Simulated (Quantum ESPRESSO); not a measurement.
# Rb2Te: band edges, effective masses and transport, part 3 of 5

Wanted: the gap, valleys, effective masses and constant-relaxation-time transport of Rb2Te.

Quantum ESPRESSO 7.5; DFT LDA, scalar-relativistic, plane waves, GBRV ultrasoft pseudopotentials.

So far, gap on the ground-state mesh (eV): step 2 (a first look on a coarse mesh) 1.65; step 3 (relaxation) 1.81. The relaxed cell has a = 8.261 Å (conventional setting).

### 4. Ground state

The self-consistent density of the unstrained cell, on which its band runs build.

The input, scf.in:

```
 &control
    calculation='scf',
    prefix='x',
    outdir='./tmp',
    pseudo_dir='./pseudo',
    tprnfor=.true.,
    tstress=.true.,
 /
 &system
    ibrav=0,
    nat=3,
    ntyp=2,
    ecutwfc=40.0,
    ecutrho=240.0,
    occupations='fixed',
    nbnd=14,
 /
 &electrons
    conv_thr=1.0d-12,
    mixing_beta=0.7,
    electron_maxstep=100,
 /
ATOMIC_SPECIES
 Rb     85.4678  Rb.upf
 Te    127.6000  Te.upf
CELL_PARAMETERS angstrom
     0.000000000    4.130512711    4.130512711
     4.130512711    0.000000000    4.130512711
     4.130512711    4.130512711    0.000000000
ATOMIC_POSITIONS crystal
 Rb     0.250000000   0.250000000   0.250000000
 Rb     0.750000000   0.750000000   0.750000000
 Te     0.000000000   0.000000000   0.000000000
K_POINTS automatic
 6 6 6 0 0 0
```

The run is started by

```console
$ OMP_NUM_THREADS=1 mpirun -n 4 pw.x -nk 4 -in scf.in > scf.out
```

Output:

```text
[banner, memory and clock lines left out]
Program PWSCF v.7.5

     Message from routine setup:
     using ibrav=0 with symmetry is DISCOURAGED, use correct ibrav instead

     G-vector sticks info

     bravais-lattice index     =            0
     lattice parameter (alat)  =      11.0387  a.u.
     unit-cell volume          =     951.1269 (a.u.)^3
     number of atoms/cell      =            3
     number of atomic types    =            2
     number of electrons       =        24.00
     number of Kohn-Sham states=           14
     kinetic-energy cutoff     =      40.0000  Ry
     charge density cutoff     =     240.0000  Ry
     scf convergence threshold =      1.0E-12
     mixing beta               =       0.7000
     number of iterations used =            8  plain     mixing
     Exchange-correlation= SLA  PZ   NOGX NOGC
                           (   1   1   0   0   0   0   0)

     celldm(1)=  11.038697  celldm(2)=   0.000000  celldm(3)=   0.000000
     celldm(4)=   0.000000  celldm(5)=   0.000000  celldm(6)=   0.000000

     crystal axes: (cart. coord. in units of alat)
               a(1) = (   0.000000   0.707107   0.707107 )
               a(2) = (   0.707107   0.000000   0.707107 )
               a(3) = (   0.707107   0.707107   0.000000 )

     reciprocal axes: (cart. coord. in units 2 pi/alat)
               b(1) = ( -0.707107  0.707107  0.707107 )
               b(2) = (  0.707107 -0.707107  0.707107 )
               b(3) = (  0.707107  0.707107 -0.707107 )

     PseudoPot. # 1 for Rb read from file:
     ./pseudo/Rb.upf
     Pseudo is Ultrasoft + core correction, Zval =  9.0
     Using radial grid of  881 points,  6 beta functions with:
                l(1) =   0
                l(2) =   0
                l(3) =   1
                l(4) =   1
                l(5) =   2
                l(6) =   2
     Q(r) pseudized with  8 coefficients,  rinner =    1.900   1.900   1.900
                                                       1.900   1.900

     PseudoPot. # 2 for Te read from file:
     ./pseudo/Te.upf
     Pseudo is Ultrasoft + core correction, Zval =  6.0
     Using radial grid of  891 points,  5 beta functions with:
                l(1) =   0
                l(2) =   0
                l(3) =   1
                l(4) =   1
                l(5) =   2
     Q(r) pseudized with  6 coefficients,  rinner =    1.800   1.800   1.800
                                                       1.800   1.800

     atomic species   valence    mass     pseudopotential
     Rb                9.00    85.46780     Rb( 1.00)
     Te                6.00   127.60000     Te( 1.00)

     48 Sym. Ops., with inversion, found

   Cartesian axes

     site n.     atom                  positions (alat units)
         1        Rb     tau(   1) = (   0.3535534   0.3535534   0.3535534  )
         2        Rb     tau(   2) = (   1.0606602   1.0606602   1.0606602  )
         3        Te     tau(   3) = (   0.0000000   0.0000000   0.0000000  )

     number of k points=    16
                       cart. coord. in units 2pi/alat
        k(    1) = (   0.0000000   0.0000000   0.0000000), wk =   0.0092593
        k(    2) = (   0.1178511   0.1178511  -0.1178511), wk =   0.0740741
        k(    3) = (   0.2357023   0.2357023  -0.2357023), wk =   0.0740741
        k(    4) = (  -0.3535534  -0.3535534   0.3535534), wk =   0.0370370
        k(    5) = (   0.2357023   0.0000000  -0.0000000), wk =   0.0555556
        k(    6) = (   0.3535534   0.1178511  -0.1178511), wk =   0.2222222
        k(    7) = (  -0.2357023  -0.4714045   0.4714045), wk =   0.2222222
        k(    8) = (  -0.1178511  -0.3535534   0.3535534), wk =   0.2222222
        k(    9) = (   0.0000000  -0.2357023   0.2357023), wk =   0.1111111
        k(   10) = (   0.4714045   0.0000000  -0.0000000), wk =   0.0555556
        k(   11) = (  -0.1178511  -0.5892557   0.5892557), wk =   0.2222222
        k(   12) = (  -0.0000000  -0.4714045   0.4714045), wk =   0.1111111
        k(   13) = (  -0.7071068   0.0000000   0.0000000), wk =   0.0277778
        k(   14) = (  -0.2357023  -0.4714045   0.7071068), wk =   0.2222222
        k(   15) = (  -0.1178511  -0.3535534   0.5892557), wk =   0.2222222
        k(   16) = (  -0.7071068   0.2357023   0.0000000), wk =   0.1111111

     Dense  grid:    59679 G-vectors     FFT dimensions: (  60,  60,  60)

     Smooth grid:    32647 G-vectors     FFT dimensions: (  45,  45,  45)

     Initial potential from superposition of free atoms

     starting charge      22.9911, renormalised to      24.0000

     negative rho (up, down):  1.312E-01 0.000E+00
     Starting wfcs are   24 randomized atomic wfcs

     per-process dynamical memory:    47.5 Mb

     Self-consistent Calculation

     iteration #  1     ecut=    40.00 Ry     beta= 0.70
     Davidson diagonalization with overlap
     ethr =  1.00E-02,  avg # of iterations =  2.2

     negative rho (up, down):  1.236E-01 0.000E+00

     total energy              =    -133.17837704 Ry
     estimated scf accuracy    <       0.32043621 Ry

     iteration #  2     ecut=    40.00 Ry     beta= 0.70
     Davidson diagonalization with overlap
     ethr =  1.34E-03,  avg # of iterations =  2.6

     negative rho (up, down):  1.260E-01 0.000E+00

     total energy              =    -133.27134676 Ry
     estimated scf accuracy    <       0.09488843 Ry

     iteration #  3     ecut=    40.00 Ry     beta= 0.70
     Davidson diagonalization with overlap
     ethr =  3.95E-04,  avg # of iterations =  2.0

     negative rho (up, down):  1.268E-01 0.000E+00

     total energy              =    -133.29151481 Ry
     estimated scf accuracy    <       0.00110218 Ry

     iteration #  4     ecut=    40.00 Ry     beta= 0.70
     Davidson diagonalization with overlap
     ethr =  4.59E-06,  avg # of iterations =  6.3

     negative rho (up, down):  1.265E-01 0.000E+00

     total energy              =    -133.29189721 Ry
     estimated scf accuracy    <       0.00017832 Ry

     iteration #  5     ecut=    40.00 Ry     beta= 0.70
     Davidson diagonalization with overlap
     ethr =  7.43E-07,  avg # of iterations =  2.3

     negative rho (up, down):  1.263E-01 0.000E+00

     total energy              =    -133.29194102 Ry
     estimated scf accuracy    <       0.00000241 Ry

     iteration #  6     ecut=    40.00 Ry     beta= 0.70
     Davidson diagonalization with overlap
     ethr =  1.00E-08,  avg # of iterations =  5.1

     negative rho (up, down):  1.262E-01 0.000E+00

     total energy              =    -133.29194446 Ry
     estimated scf accuracy    <       0.00000012 Ry

     iteration #  7     ecut=    40.00 Ry     beta= 0.70
     Davidson diagonalization with overlap
     ethr =  5.17E-10,  avg # of iterations =  3.6

     negative rho (up, down):  1.261E-01 0.000E+00

     total energy              =    -133.29194447 Ry
     estimated scf accuracy    <       0.00000004 Ry

     iteration #  8     ecut=    40.00 Ry     beta= 0.70
     Davidson diagonalization with overlap
     ethr =  1.57E-10,  avg # of iterations =  2.1

     negative rho (up, down):  1.261E-01 0.000E+00

     total energy              =    -133.29194448 Ry
     estimated scf accuracy    <          3.2E-10 Ry

     iteration #  9     ecut=    40.00 Ry     beta= 0.70
     Davidson diagonalization with overlap
     ethr =  1.34E-12,  avg # of iterations =  4.9

     negative rho (up, down):  1.261E-01 0.000E+00

     total energy              =    -133.29194448 Ry
     estimated scf accuracy    <          3.4E-11 Ry

     iteration # 10     ecut=    40.00 Ry     beta= 0.70
     Davidson diagonalization with overlap
     ethr =  1.42E-13,  avg # of iterations =  2.6

     negative rho (up, down):  1.261E-01 0.000E+00

     total energy              =    -133.29194448 Ry
     estimated scf accuracy    <          6.5E-12 Ry

     iteration # 11     ecut=    40.00 Ry     beta= 0.70
     Davidson diagonalization with overlap
     ethr =  1.00E-13,  avg # of iterations =  2.0

     negative rho (up, down):  1.261E-01 0.000E+00

     total energy              =    -133.29194448 Ry
     estimated scf accuracy    <          1.0E-12 Ry

     iteration # 12     ecut=    40.00 Ry     beta= 0.70
     Davidson diagonalization with overlap
     ethr =  1.00E-13,  avg # of iterations =  1.0

     negative rho (up, down):  1.261E-01 0.000E+00

     End of self-consistent calculation

          k = 0.0000 0.0000 0.0000 (  4015 PWs)   bands (ev):

   -23.5937 -23.5346  -7.8343  -7.8343  -7.8343  -7.5850  -7.5850  -7.5850
    -6.1014   2.3213   2.3213   2.3213   4.4497   6.8348

          k = 0.1179 0.1179-0.1179 (  4047 PWs)   bands (ev):

   -23.5895 -23.5384  -7.8331  -7.8203  -7.8203  -7.6586  -7.6043  -7.6043
    -6.0077   2.1431   2.3665   2.3665   5.0073   6.8993

          k = 0.2357 0.2357-0.2357 (  4068 PWs)   bands (ev):

   -23.5784 -23.5488  -7.8751  -7.7803  -7.7803  -7.7362  -7.6548  -7.6548
    -5.8476   1.9740   2.4599   2.4599   5.9438   7.0976

          k =-0.3536-0.3536 0.3536 (  4092 PWs)   bands (ev):

   -23.5635 -23.5634  -7.9211  -7.7412  -7.7286  -7.7286  -7.7117  -7.7117
    -5.7776   1.9438   2.5080   2.5080   6.4945   6.6906

          k = 0.2357 0.0000-0.0000 (  4056 PWs)   bands (ev):

   -23.5885 -23.5393  -7.8528  -7.8528  -7.7558  -7.7507  -7.5742  -7.5742
    -5.9826   2.0527   2.4037   2.4037   5.1870   6.6981

          k = 0.3536 0.1179-0.1179 (  4051 PWs)   bands (ev):

   -23.5806 -23.5465  -7.9174  -7.8512  -7.8325  -7.6827  -7.5979  -7.5847
    -5.8565   1.9305   2.4453   2.4905   5.9095   6.6511

          k =-0.2357-0.4714 0.4714 (  4050 PWs)   bands (ev):

   -23.5683 -23.5584  -8.0013  -7.8282  -7.8126  -7.6577  -7.6297  -7.6143
    -5.7661   1.9829   2.4024   2.5412   6.1115   6.7989

          k =-0.1179-0.3536 0.3536 (  4063 PWs)   bands (ev):

   -23.5720 -23.5549  -7.9837  -7.8148  -7.7454  -7.7192  -7.6946  -7.5708
    -5.7862   2.0157   2.3857   2.5025   6.1429   6.8258

          k = 0.0000-0.2357 0.2357 (  4059 PWs)   bands (ev):

   -23.5834 -23.5440  -7.8976  -7.7806  -7.7634  -7.7588  -7.6677  -7.5639
    -5.9012   2.0247   2.4128   2.4146   5.6669   6.8914

          k = 0.4714 0.0000-0.0000 (  4056 PWs)   bands (ev):

   -23.5781 -23.5486  -8.0254  -7.8889  -7.8889  -7.5928  -7.5527  -7.5527
    -5.8001   1.7740   2.5643   2.5643   5.7661   7.0579

          k =-0.1179-0.5893 0.5893 (  4072 PWs)   bands (ev):

   -23.5717 -23.5547  -8.1040  -7.8886  -7.8812  -7.5726  -7.5653  -7.5359
    -5.7402   1.8222   2.5104   2.6081   5.6102   6.7854

          k =-0.0000-0.4714 0.4714 (  4087 PWs)   bands (ev):

   -23.5632 -23.5632  -8.0885  -7.8646  -7.8284  -7.6355  -7.6173  -7.5255
    -5.7350   2.0830   2.2575   2.5769   5.7574   6.9348

          k =-0.7071 0.0000 0.0000 (  4088 PWs)   bands (ev):

   -23.5730 -23.5533  -8.1452  -7.9066  -7.9066  -7.5420  -7.5420  -7.5081
    -5.7259   1.7002   2.6417   2.6417   5.4342   6.5069

          k =-0.2357-0.4714 0.7071 (  4072 PWs)   bands (ev):

   -23.5732 -23.5535  -8.0338  -7.8885  -7.8042  -7.6563  -7.6037  -7.5436
    -5.7736   1.9415   2.4046   2.5534   5.8807   7.0768

          k =-0.1179-0.3536 0.5893 (  4066 PWs)   bands (ev):

   -23.5632 -23.5632  -8.0845  -7.9056  -7.7347  -7.7306  -7.5550  -7.5494
    -5.7350   2.0979   2.2274   2.5934   5.7619   7.0925

          k =-0.7071 0.2357 0.0000 (  4086 PWs)   bands (ev):

   -23.5681 -23.5582  -8.1284  -7.9266  -7.8195  -7.6374  -7.5337  -7.5164
    -5.7218   1.9193   2.3850   2.6344   5.5531   6.8355

     highest occupied, lowest unoccupied level (ev):     2.6417    4.4497

!    total energy              =    -133.29194448 Ry
     estimated scf accuracy    <          3.7E-13 Ry

     The total energy is the sum of the following terms:
     one-electron contribution =     -36.93758645 Ry
     hartree contribution      =      24.78210080 Ry
     xc contribution           =     -40.58098503 Ry
     ewald contribution        =     -80.55547380 Ry

     convergence has been achieved in  12 iterations

     negative rho (up, down):  1.261E-01 0.000E+00

     Forces acting on atoms (cartesian axes, Ry/au):

     atom    1 type  1   force =    -0.00000000   -0.00000000    0.00000000
     atom    2 type  1   force =     0.00000000    0.00000000   -0.00000000
     atom    3 type  2   force =     0.00000000    0.00000000    0.00000000

     Total force =     0.000000     Total SCF correction =     0.000000

     Computing stress (Cartesian axis) and pressure

     negative rho (up, down):  1.261E-01 0.000E+00
          total   stress  (Ry/bohr**3)                   (kbar)     P=       -0.00
  -0.00000003   0.00000000   0.00000000           -0.00        0.00        0.00
   0.00000000  -0.00000003   0.00000000            0.00       -0.00        0.00
   0.00000000   0.00000000  -0.00000003            0.00        0.00       -0.00

     XML data file, charge density, pseudopotentials, collected wavefunctions
```

Run time: 7.6 s. Hardware: 4 MPI ranks of Arm Neoverse V2, shared host; peak memory 0.15 GiB; 30 s of CPU time.

At this level the gap is 1.81 eV on the k-mesh of the self-consistent run, which can miss the band edges.

(Continued in part 4 of 5.)

[Launcher and loader lines and one remark on files are left out of these logs.]

[Logs are printed without paths, hosts, clocks, repeated set-up lines and the standing remarks that a program may print on its own settings, such as how far it seeks lower states.]

[Hosts, paths, dates, database ids (printed as entryN), source tags and the programs' standing remarks are cut or masked in the printed files.]
